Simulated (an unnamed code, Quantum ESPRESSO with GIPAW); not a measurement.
# CH5NO2: reducing one 1H shielding tensor by hand

A GIPAW calculation (PBEsol, plane-wave PAW, Quantum ESPRESSO with GIPAW in a patched development version; no macroscopic shape term) gives this shielding tensor, in ppm and Cartesian axes, for one H site of CH5NO2 (atom 14; bound to N, H bond to O at 1.78 Å; site symmetry 1):

```
     18.116       -5.149      -11.169
     -4.146       11.367        6.099
    -10.148        6.453       20.417
```

The cell is the Pc form of a database entry, atoms relaxed, static and at 0 K.

Shifts follow from reference lines fitted to measured solids with this functional and these files. 1H: δ = (29.71 − σ) / 1.204, zero at TMS, fitted to 11 measured values, from Ca(BH4)2, Ca(OH)2, CsH2PO4, LiBH4, LiH, MgH2, NaH, NaOH and NH4H2PO4, with a scatter of 0.61 ppm r.m.s., with σ taken with the shape term of a sphere (5.4 ppm here). Kinds of site that fitted badly were split off after the misses were seen, so the scatter is that of the points kept.

**Task.** Find the isotropic shielding, the principal values, span and skew, and the reduced anisotropy and asymmetry, and turn them into shifts.

1. The isotropic value is a third of the trace: (18.116 + 11.367 + 20.417) / 3 = 16.63 ppm.

2. Line positions depend to first order on the symmetric part alone, (σ + σᵀ)/2. The antisymmetric part, at most 0.51 ppm here, drops out. Less the isotropic value, the symmetric part is

```
      1.483       -4.648      -10.658
     -4.648       -5.266        6.276
    -10.658        6.276        3.784
```

3. For this traceless matrix D, let p = tr(D²)/6 = 65.57 and q = det(D)/2 = 525.2. With φ = arccos(q / p^(3/2)) / 3 = 2.82°, the eigenvalues are 2√p cos(φ + 120°·m): 16.18, -7.40 and -8.78. So σ11 = 7.85, σ22 = 9.24 and σ33 = 32.81 ppm.

4. Span Ω = σ33 − σ11 = 24.95 ppm. Skew κ = 3(σ_iso − σ22)/Ω = 0.89.

5. In the Haeberlen order, zz is the value farthest from σ_iso (32.81), yy the nearest (9.24). The reduced anisotropy is σ_zz − σ_iso = 16.18 ppm and η = (σ_yy − σ_xx)/(σ_zz − σ_iso) = 0.09.

6. On the shift scale δ = (29.71 − σ − 5.38) / 1.204: δ_iso = 6.39 ppm, δ11 = 13.69, δ22 = 12.54, δ33 = -7.04 ppm. From the shielding alone, a static powder pattern of a rigid site has its edges at δ11 and δ33 and its peak at δ22; dipolar couplings among these abundant spins would blur it. The line's scatter, 0.61 ppm, is the least error to expect on δ_iso. The slope was fitted to isotropic values, so its use on principal values is an assumption. The sphere's term is a rough estimate taken as isotropic; its anisotropy can move the principal values by a few ppm, most in hexagonal and trigonal cells, where this build's susceptibility is unreliable.

Measured cost of this study's runs, whether or not they are used above (PBEsol, H5CNO2, 18 atoms, k-mesh 4×3×2, cutoff 55 Ry), all on 4 MPI ranks of Arm Neoverse V1, shared host:

| program | run | wall time |
| --- | --- | --- |
| Quantum ESPRESSO's pw.x | SCF | 54 s |
| Quantum ESPRESSO's gipaw.x | NMR shieldings | 4.8 min |

Each time is that of one step. Some steps read the files of earlier runs, which need not all be listed here.

[Banner, clock, file and message-heading lines were taken out of the pw.x and gipaw.x logs.]

[Logs are printed without paths, hosts, clocks, repeated set-up lines and the standing remarks that a program may print on its own settings, such as how far it seeks lower states.]

[Hosts, paths, dates, database ids (printed as entryN), source tags and the programs' standing remarks are cut or masked in the printed files.]

[This study's Quantum ESPRESSO runs used a patched development version (8.0dev).]
